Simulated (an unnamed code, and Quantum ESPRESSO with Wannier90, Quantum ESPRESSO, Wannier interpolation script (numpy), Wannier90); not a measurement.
**NbRe in the unnamed code and in Quantum ESPRESSO with Wannier90**

Aim: run one cell of NbRe through two programs and see how far the Hall conductivities agree.

Method: PBE, plane waves, spinors with spin–orbit coupling; Wannier interpolation, in the unnamed code, and Quantum ESPRESSO with Wannier90.

**1. The structure**

It takes space group Cmmm (No. 65, orthorhombic). Conventional cell: a = 3.187 Å, b = 4.523 Å, c = 4.530 Å, α = 90.00°, β = 90.00°, γ = 90.00°. Nearest to Nb lie 4 Nb at 2.77 Å and 4 Re at 2.77 Å. Nearest to Re lie 4 Re at 2.77 Å and 4 Nb at 2.77 Å. Farther neighbours are not listed.

The cell is taken from the Materials Project. The cell comes from a database of computed structures and need not be a phase that has been made.

**2. Self-consistent run, the unnamed code**

Without spin–orbit coupling the spin Hall conductivity of a non-magnetic crystal vanishes, so the run uses two-component states. It also sets the energy scale for the windows of the Wannier step. A path through the zone is solved too, as a test for the model.

Contents of input.yaml:

```yaml
crystal:
  lattice:
    - [1.59335444, -2.2616819589, 0.0]
    - [1.59335444, 2.2616819589, 0.0]
    - [0.0, 0.0, 4.5302929985]
  atoms:
    - { symbol: Nb, position: [0.0, 0.0, 0.0] }
    - { symbol: Re, position: [0.5, 0.5, 0.5] }
kpoints:
  mp_grid: { grid: [8, 8, 5] }
  band_path:
    path:
      - [0.0, 0.0, 0.0]
      - [-0.5, 0.5, 0.0]
      - [-0.3740799846, 0.6259200154, 0.0]
      - [0.3740799846, 0.3740799846, 0.0]
      - [0.0, 0.0, 0.0]
      - [0.0, 0.0, 0.5]
    npoints: 15
scf:
  occupations: { method: fermi_dirac, width: 0.05 }
  n_extra_bands: 26
  max_iter: 120
hamiltonian:
  xc: pbe
  pseudopotentials: { kind: nc_fr }
magnetization:
  noncollinear: true
  spin_orbit: true
basis:
  ecutwfc: 890.0
output:
  write_bands: true
  eigenvalues: true
checkpoint:
  write: ck
```

The run is started by

```sh
dft run input.yaml --threads 2 --pin off --max-ram 6144MiB --backend cpu --events-out ev --progress --plain --runs-dir out
```

Numbers of over 12 decimals in the logs are rounded to 6 here.

Log:

```text
Warning: basis.ecutwfc = 890 eV is below the records' recommended 1115.666836 eV, and the density's cutoff is lower with it unless basis.ecutrho_ratio is high enough to keep the records' density cutoff: compare with a run at a higher cutoff
scf.n_extra_bands = 26 over 28 filled bands (N_el = 28.0): the run solves 54 bands
Engine: dft, aarch64-unknown-linux-gnu
Pseudopotentials: kind: nc_fr
[...]
k-point 0: bands = [... 24 lower, 20.0564, 20.0564, 20.4613, 20.4613, 22.3934, 22.3934, 22.4620, 22.4620, ... 22 higher]
  k-point 1: bands = [... 24 lower, 20.1630, 20.1630, 20.4692, 20.4692, 21.2144, 21.2144, 22.3168, 22.3168, ... 22 higher]
  k-point 2: bands = [... 24 lower, 19.8454, 19.8454, 20.2359, 20.2359, 21.3918, 21.3918, 21.8143, 21.8143, ... 22 higher]
  k-point 62: bands = [... 24 lower, 19.5015, 19.5015, 20.9916, 20.9916, 21.9795, 21.9795, 22.8388, 22.8388, ... 22 higher]
[key lines of the parts left out:]
SCF converged after 8 iterations
Magnetization: |M| = 0.0000 μB,  M = (+0.0000, +0.0000, +0.0000) μB
Free energy (F): -4061.461210 eV
Fermi energy:    21.278440 eV
```

Wall time 41 s (2 threads of Arm Neoverse V2, shared host); peak memory 0.63 GiB; 80 s of CPU time.

Numbers from this step:

| Property | Result |
| --- | --- |
| Fermi energy | 21.28 eV |

The run, held to time reversal, converged; its Fermi energy lies at 21.28 eV on this program's zero.

The cutoff lies under the one recommended for these potentials, to save time; total energies need not be converged at it.

**3. The Wannier set**

Hall sums need up to millions of k-points, far too many to solve directly. Wannier functions carry the Hamiltonian from a coarse mesh to any point. States in the frozen window are kept exactly on the mesh, and the wide outer window gives the s and p orbitals states to project on.

Trial orbitals: Nb 5s, Nb 5p, Nb 4d, Re 6s, Re 6p and Re 5d (36 spinor functions). The windows are counted from the Fermi energy of the run before: outer to 38.7 eV above it, frozen to 3.0 eV.

input.yaml, the sections that differ from step 2:

```yaml
kpoints:
  mp_grid: { grid: [8, 8, 5] }
checkpoint:
  read: ck
  post_process_only: true
output:
  wannier:
    kmesh: [5, 5, 3]
    projections:
      - { species: Nb, l: s, shell: 5 }
      - { species: Nb, l: p, shell: 5 }
      - { species: Nb, l: d, shell: 4 }
      - { species: Re, l: s, shell: 6 }
      - { species: Re, l: p, shell: 6 }
      - { species: Re, l: d, shell: 5 }
    seedname: w
    disentanglement: { window: [12.6, 59.94], frozen_window: [12.6, 24.28] }
# crystal, scf, hamiltonian, magnetization, basis: as in step 2
```

Log:

```text
[...]
Nb: the file doesn't list 5p, so it is added from the neutral free atom
Re: the file doesn't list 6p, so it is added from the neutral free atom
[...]
Crystal: 2 atoms, lattice volume = 32.651 Å³
Basis set: ecut = 890 eV, 1947 PW (Γ)
Bands: 54, of which v1, the nominal top of the filled ones, is band 28 counted from 1 (27 counted from 0)
Symmetry: 8 space group operations + 8 with time reversal
[...]
--- Band table (eV; the first three rows and the last of 63) ---
  k-point 0: bands = [... 24 lower, 20.0564, 20.0564, 20.4613, 20.4613, 22.3934, 22.3934, 22.4620, 22.4620, ... 22 higher]
  k-point 1: bands = [... 24 lower, 20.1630, 20.1630, 20.4692, 20.4692, 21.2144, 21.2144, 22.3168, 22.3168, ... 22 higher]
  k-point 2: bands = [... 24 lower, 19.8454, 19.8454, 20.2359, 20.2359, 21.3918, 21.3918, 21.8143, 21.8143, ... 22 higher]
  k-point 62: bands = [... 24 lower, 19.5015, 19.5015, 20.9916, 20.9916, 21.9795, 21.9795, 22.8388, 22.8388, ... 22 higher]
[key lines of the parts left out:]
Magnetization: |M| = 0.0000 μB,  M = (+0.0000, +0.0000, +0.0000) μB
Free energy (F): -4061.461210 eV
Fermi energy:    21.278440 eV
```

Elapsed: 2 min, on 2 threads; peak memory 1.1 GiB; 3.9 min of CPU time.

The run warns that some states missed the solver's threshold; the test on the path below shows whether that reached the model.

The run wrote the overlaps, projections and energies for the next step.

**4. Sums over the zone**

Now the model is summed over the zone. Several meshes show the convergence; the finer ones use the symmetry of the state to skip equivalent points.

A script picks the subspace from the projections, lowers the spread by a short descent, and takes spin and orbital operators from the orthonormalised projections. Pairs of states closer than 0.02 eV are damped in the spin and orbital sums (the key broadening serves the optics alone). Meshes are rounded to multiples of the Wannier mesh, and the results are averaged over the point group, which imposes its zeros and equalities. The tops of the windows are set anew from the energies on the Wannier mesh. The key l_leaves_out drops the listed p shells from the orbital operator. 

Contents of berry.in:

```
seed = w
model = projections
fermi_energy = 21.27844
temperature = 300
threads = 2
electrons = 12
meshes = 20 20 12  40 40 24  60 60 36
reduce_mesh = true
outer_window = 12.6 58.33
frozen_window = 12.6 24.28
subspace_iterations = 15
spread_steps = 150
start = atomic
l_leaves_out = 2 5  # p shells of the metals
broadening = 0.1
bands_file = bands.tsv
path = 0 0 0  -0.5 0.5 0  -0.37407998 0.62592002 0  0.37407998 0.37407998 0  0 0 0  0 0 0.5
check_window = 1.5
```

The run is started by

```sh
python berry.py berry.in
```

Log:

```text
Wannier interpolation of Berry-phase quantities

 bands 86, functions 36, k-points 75 (5 5 3), neighbours 8
 states in the outer window: 60 to 68; frozen: 16 to 20
 subspace: Omega_I = 34.9788 A^2 after 15 iterations; least singular value of the projections 2.62e-02; spread descent 150 steps; share on the trial orbitals 0.9864
 total spread 42.5444 A^2
   n      centre (A)                     spread (A^2)
   1    0.8628    0.0010    0.0001     1.3495
   2   -0.8634    0.0003   -0.0004     1.3496
   3    0.0002   -0.6229   -0.6184     1.3394
   4    0.0000    0.6225    0.6180     1.3390
   5   -0.8629   -0.0009    0.0006     1.3494
   6    0.8629    0.0008   -0.0006     1.3490
[...]
sums are averaged over 16 operations of the point group (8 with time reversal)
 Fermi level of the model for 12 electrons at 300 K: 21.3234 eV (+45 meV from the typed one)

 bands on the path within 1.5 eV of the Fermi level: miss against the run's own, r.m.s. 32.7 meV, largest 127 meV (874 levels)
 model ready after 23 s

 anomalous Hall conductivity at the Fermi level (S/cm)
   mesh            T = 0: yz          zx          xy    |  T: yz          zx          xy       seconds   points summed
   20   20   12          0.0         0.0         0.0  |         0.0         0.0         0.0       6.0      4800
   40   40   24          0.0         0.0         0.0  |         0.0         0.0         0.0       9.7      7875
   60   60   36          0.0         0.0         0.0  |         0.0         0.0         0.0      28.7     22575
 mesh 20 20 12: spin Hall z:xy x:yz y:zx    -239.4    -407.3    -284.1; orbital    4172.8    3416.8    4928.5; Nernst   0.000   0.000   0.000
 mesh 40 40 24: spin Hall z:xy x:yz y:zx    -230.8    -391.4    -303.6; orbital    4175.7    3427.9    4984.2; Nernst   0.000   0.000   0.000
 mesh 60 60 36: spin Hall z:xy x:yz y:zx    -223.1    -389.8    -303.2; orbital    4161.9    3425.0    4991.8; Nernst   0.000   0.000   0.000
 largest part removed by the averaging on the shifted mesh 20 20 12 (noise of model and mesh): ahc 1, shc 14, ohc 27

 at the Fermi level, T = 300 K: states below 12.002, density of states 1.121 /eV a cell
[...]
plasma energies xx yy zz (eV):    6.688    7.149    7.179
[...]
spin Hall conductivity ((hbar/e) S/cm); rows current, columns field
   x         0.0        0.0        0.0
             0.0        0.0     -389.8
             0.0      362.8        0.0
   y         0.0        0.0      376.3
             0.0        0.0        0.0
          -303.2        0.0        0.0
   z         0.0     -223.1        0.0
           287.1        0.0        0.0
             0.0        0.0        0.0
 orbital (atom-centred) Hall conductivity ((hbar/e) S/cm); rows current, columns field
   x         0.0        0.0        0.0
             0.0        0.0     3425.0
             0.0    -4905.6        0.0
   y         0.0        0.0    -4598.6
             0.0        0.0        0.0
          4991.8        0.0        0.0
   z         0.0     4161.9        0.0
         -4549.0        0.0        0.0
             0.0        0.0        0.0
[...]
done after 68 s
```

It took 68 s on 2 threads; peak memory 0.41 GiB.

Counting electrons on the dense mesh moves the Fermi energy by +45 meV from the typed one; the mesh and smearing of the self-consistent run and the miss of the model all enter. All sums of the script use the moved value.

The model follows the run's bands within 1.5 eV of the Fermi energy to 33 meV r.m.s. and 127 meV at worst, inside the 50 and 400 meV that were set as limits.

On the meshes from coarse to fine the spin Hall component z:xy at 300 K reads -239, -231 and -223 (hbar/e) S/cm. The last step changes it by about 3 %, in the same direction as the step before and not much less, so it is still drifting.

T = 300 K, mesh [60, 60, 36]. Spin Hall conductivity against shift of the Fermi energy, zero at the neutral filling; values in (hbar/e) S/cm:

| shift of the Fermi energy (eV) | z:xy | x:yz | y:zx |
| --- | --- | --- | --- |
| -1.50 | -420 | -41.2 | -224 |
| -1.40 | -345 | -182 | -484 |
| -1.30 | -282 | -384 | -552 |
| -1.20 | -310 | -526 | -520 |
| -1.10 | -418 | -544 | -620 |
| -1.00 | -476 | -534 | -747 |
| -0.90 | -525 | -571 | -786 |
| -0.80 | -554 | -514 | -778 |
| -0.65 | -416 | -280 | -520 |
| -0.55 | -384 | -238 | -377 |
| -0.45 | -477 | -194 | -274 |
| -0.35 | -547 | -320 | -301 |
| -0.25 | -426 | -381 | -314 |
| -0.15 | -312 | -389 | -314 |
| -0.05 | -244 | -388 | -307 |
| 0.00 | -223 | -390 | -303 |
| 0.05 | -209 | -387 | -299 |
| 0.15 | -199 | -372 | -310 |
| 0.25 | -242 | -339 | -338 |
| 0.35 | -319 | -273 | -368 |
| 0.45 | -163 | -173 | -314 |
| 0.55 | -58.7 | -103 | -235 |
| 0.65 | -91.7 | -50.2 | -170 |
| 0.80 | -33.9 | 35.5 | -85.2 |
| 0.90 | 28 | 97.8 | -27.2 |
| 1.00 | 110 | 194 | 53.3 |
| 1.10 | 227 | 319 | 194 |
| 1.20 | 272 | 366 | 420 |
| 1.30 | 255 | 372 | 552 |
| 1.40 | 209 | 322 | 520 |
| 1.50 | 153 | 294 | 487 |

**5. Self-consistent run, Quantum ESPRESSO**

The second program starts from the same cell.

Contents of scf.in:

```
&control
  calculation = 'scf', prefix = 'w', outdir = './tmp', pseudo_dir = './pseudo'
/
&system
  ibrav = 0, nat = 2, ntyp = 2
  ecutwfc = 70
  occupations = 'smearing', smearing = 'fd', degauss = 0.003675
  nbnd = 55
  noncolin = .true., lspinorb = .true.
/
&electrons
  conv_thr = 1e-09, mixing_beta = 0.4, mixing_mode = 'plain', electron_maxstep = 100
/
CELL_PARAMETERS angstrom
 1.59335444 -2.26168196 0.00000000
 1.59335444 2.26168196 0.00000000
 0.00000000 0.00000000 4.53029300
ATOMIC_SPECIES
 Nb 1.0 Nb.upf
 Re 1.0 Re.upf
ATOMIC_POSITIONS crystal
 Nb 0.00000000 0.00000000 0.00000000
 Re 0.50000000 0.50000000 0.50000000
K_POINTS automatic
 8 8 5 0 0 0
```

The run is started by

```sh
OMP_NUM_THREADS=1 mpirun -n 2 pw.x -nk 2 -in scf.in > scf.out
```

Log:

```text
[excerpt: banner, timings and solver notes left out]
Program PWSCF v.7.5 starts
     bravais-lattice index     =            0
     lattice parameter (alat)  =       5.2281  a.u.
     unit-cell volume          =     220.3418 (a.u.)^3
     number of atoms/cell      =            2
     number of atomic types    =            2
     number of electrons       =        28.00
     number of Kohn-Sham states=           55
[...]
Called by electrons:
     Called by c_bands:
     Called by *egterg:
     Called by h_psi:
     General routines
     Parallel routines
=------------------------------------------------------------------------------=
   JOB DONE.
=------------------------------------------------------------------------------=
=------------------------------------------------------------------------------=
   JOB DONE.
=------------------------------------------------------------------------------=
[key lines of the parts left out:]
!    total energy              =    -298.51221574 Ry
the Fermi energy is    21.2789 ev
convergence has been achieved in   9 iterations
```

Read from the output:

```yaml
fermi_energy: 21.28 eV
```

The run, held to time reversal, converged; its Fermi energy lies at 21.28 eV on this program's zero.

**6. Non-self-consistent run**

This interface needs every point of a uniform mesh, without symmetry, and many empty states for the outer window.

Contents of nscf.in:

```
&control
  calculation = 'nscf', prefix = 'w', outdir = './tmp', pseudo_dir = './pseudo', verbosity = 'low'
/
&system
  ibrav = 0, nat = 2, ntyp = 2
  ecutwfc = 70
  occupations = 'smearing', smearing = 'fd', degauss = 0.003675
  nbnd = 90
  noncolin = .true., lspinorb = .true.
  nosym = .true., noinv = .true.
/
&electrons
  conv_thr = 1e-09, mixing_beta = 0.4, mixing_mode = 'plain', electron_maxstep = 100, diago_full_acc = .true.
/
CELL_PARAMETERS angstrom
 1.59335444 -2.26168196 0.00000000
 1.59335444 2.26168196 0.00000000
 0.00000000 0.00000000 4.53029300
ATOMIC_SPECIES
 Nb 1.0 Nb.upf
 Re 1.0 Re.upf
ATOMIC_POSITIONS crystal
 Nb 0.00000000 0.00000000 0.00000000
 Re 0.50000000 0.50000000 0.50000000
K_POINTS crystal
75
 0.0000000000 0.0000000000 0.0000000000 0.01333333
 0.0000000000 0.0000000000 0.3333333333 0.01333333
 0.0000000000 0.0000000000 0.6666666667 0.01333333
 ... (the rest of the uniform mesh)
```

The run is started by

```sh
OMP_NUM_THREADS=1 mpirun -n 2 pw.x -nk 2 -in nscf.in > nscf.out
```

Log:

```text
[excerpt: banner, timings and solver notes left out]
[banner, memory and clock lines left out]
     bravais-lattice index     =            0
     lattice parameter (alat)  =       5.2281  a.u.
     unit-cell volume          =     220.3418 (a.u.)^3
     number of atoms/cell      =            2
     number of atomic types    =            2
     number of electrons       =        28.00
     number of Kohn-Sham states=           90
     kinetic-energy cutoff     =      70.0000  Ry
     charge density cutoff     =     280.0000  Ry
[...]
44.2809  44.2809  45.9248  45.9248  47.9002  47.9002  48.8576  48.8576
    49.2076  49.2076  49.9376  49.9376  51.0502  51.0502  52.7274  52.7274
    54.1613  54.1613  54.9945  54.9945  55.4214  55.4214  55.8399  55.8399
    59.7634  59.7634  60.1714  60.1714  61.6438  61.6438  62.1872  62.1872
    63.6173  63.6173
     the Fermi energy is    21.4661 ev
     (compare with:    21.2789 eV, computed in scf)
     XML data file, pseudopotentials, collected wavefunctions
```

**7. The interface to Wannier90**

Overlaps between neighbouring points give spreads and the position operator; the spin matrices serve the spin current.

Contents of pw2wan.in:

```
&inputpp
  outdir = './tmp', prefix = 'w', seedname = 'w'
  write_mmn = .true., write_amn = .true., write_spn = .true., spn_formatted = .true.
/
```

The run is started by

```sh
OMP_NUM_THREADS=1 mpirun -n 2 pw2wannier90.x -in pw2wan.in > pw2wannier90.out
```

Log:

```text
[excerpt: banner, timings and solver notes left out]
[banner, memory and clock lines left out]
     Reading nscf_save data
     ./tmp/w.save/
     IMPORTANT: XC functional enforced from input :
     Exchange-correlation= PBE
                           (   1   4   3   4   0   0   0)
     Any further DFT definition will be discarded
     Please, verify this is what you really want
     Reading collected, re-writing distributed wavefunctions
      Spin CASE ( non-collinear )
  Wannier mode is: standalone
  -----------------
  *** Reading nnkp
  -----------------
[...]
0.000000    0.000000    0.000000  1  1  1    1.000000
[... cut ...]
  *** Compute  A projections
  Number of local k points =       75
  AMN calculated
  ---------------
  *** Compute  M
  ---------------
  Number of local k points =       75
  MMN calculated
  ------------------
  *** Compute  Spin
  ------------------
  Number of local k points =       75
  SPIN calculated
  *** Orbital terms are not computed
  *** SHC terms are not computed
  ----------------
  *** Write bands
  ----------------
  *** Plot info is not printed
  *** Parity info is not printed
  ------------
  *** Stop pp
  ------------
     Internal routines:
     Internal routines:
```

**8. Wannier90**

The subspace is chosen for smoothness across the zone with the frozen states kept; with no localisation steps the functions are the projections of the trial orbitals on that subspace.

Contents of w.win:

```
num_wann = 36
num_bands = 74
exclude_bands = 1-16
dis_win_max = 61.81
dis_froz_max = 24.28
dis_num_iter = 100
dis_conv_tol = 1e-7
dis_mix_ratio = 0.8
num_iter = 0
conv_tol = 1e-6
conv_window = 4
num_print_cycles = 50
guiding_centres = true
spinors = true
spn_formatted = true
write_u_matrices = true
begin projections
f=0.000000,0.000000,0.000000:s;p;d
f=0.500000,0.500000,0.500000:s;p;d
end projections
begin unit_cell_cart
ang
 1.59335444 -2.26168196 0.00000000
 1.59335444 2.26168196 0.00000000
 0.00000000 0.00000000 4.53029300
end unit_cell_cart
begin atoms_frac
Nb 0.00000000 0.00000000 0.00000000
Re 0.50000000 0.50000000 0.50000000
end atoms_frac
mp_grid = 5 5 3
begin kpoints
 0.0000000000 0.0000000000 0.0000000000
 0.0000000000 0.0000000000 0.3333333333
 0.0000000000 0.0000000000 0.6666666667
 ... (the rest of the uniform mesh)
end kpoints
```

The run is started by

```sh
OMP_NUM_THREADS=1 mpirun -n 2 wannier90.x w > wannier90.out
```

Log:

```text
[excerpt: banners, tables of k-points and intermediate centres left out]
                                    SYSTEM
                                    ------
                              Lattice Vectors (Ang)
                    a_1     1.593354  -2.261682   0.000000
                    a_2     1.593354   2.261682   0.000000
                    a_3     0.000000   0.000000   4.530293
                   Unit Cell Volume:      32.65128  (Ang^3)
                        Reciprocal-Space Vectors (Ang^-1)
                    b_1     1.971685  -1.389051   0.000000
[...]
 All done: wannier90 exiting
```

Wannier90's subspace iteration was stopped at its cap, which is common practice; the check of the interpolation is the first test of the model.

Numbers from this step:

| Item | Value |
| --- | --- |
| gauge-invariant spread | 33.13 Å² |
| diagonal spread | 0.002026 Å² |
| off-diagonal spread | 23.04 Å² |
| total spread | 56.17 Å² |

Interpolated by postw90 (geninterp) along a path through the zone, the model misses the run's bands near the Fermi energy by 31 meV r.m.s. (146 meV at most).

(Part 1 of 2 ends here.)

[Logs and program files are shortened in this print: banners, set-up blocks, solver, clock and traceback lines can be left out without a mark of their own.]

[Logs are printed without paths, hosts, clocks, repeated set-up lines and the standing remarks that a program may print on its own settings, such as how far it seeks lower states.]

[Hosts, paths, dates, database ids (printed as entryN), source tags and the programs' standing remarks are cut or masked in the printed files.]

[Where a cell is said to come from a database of computed structures, the database is the Materials Project.]

[Lattice constants of own cells that a recipe calls measured were typed without a cited source.]
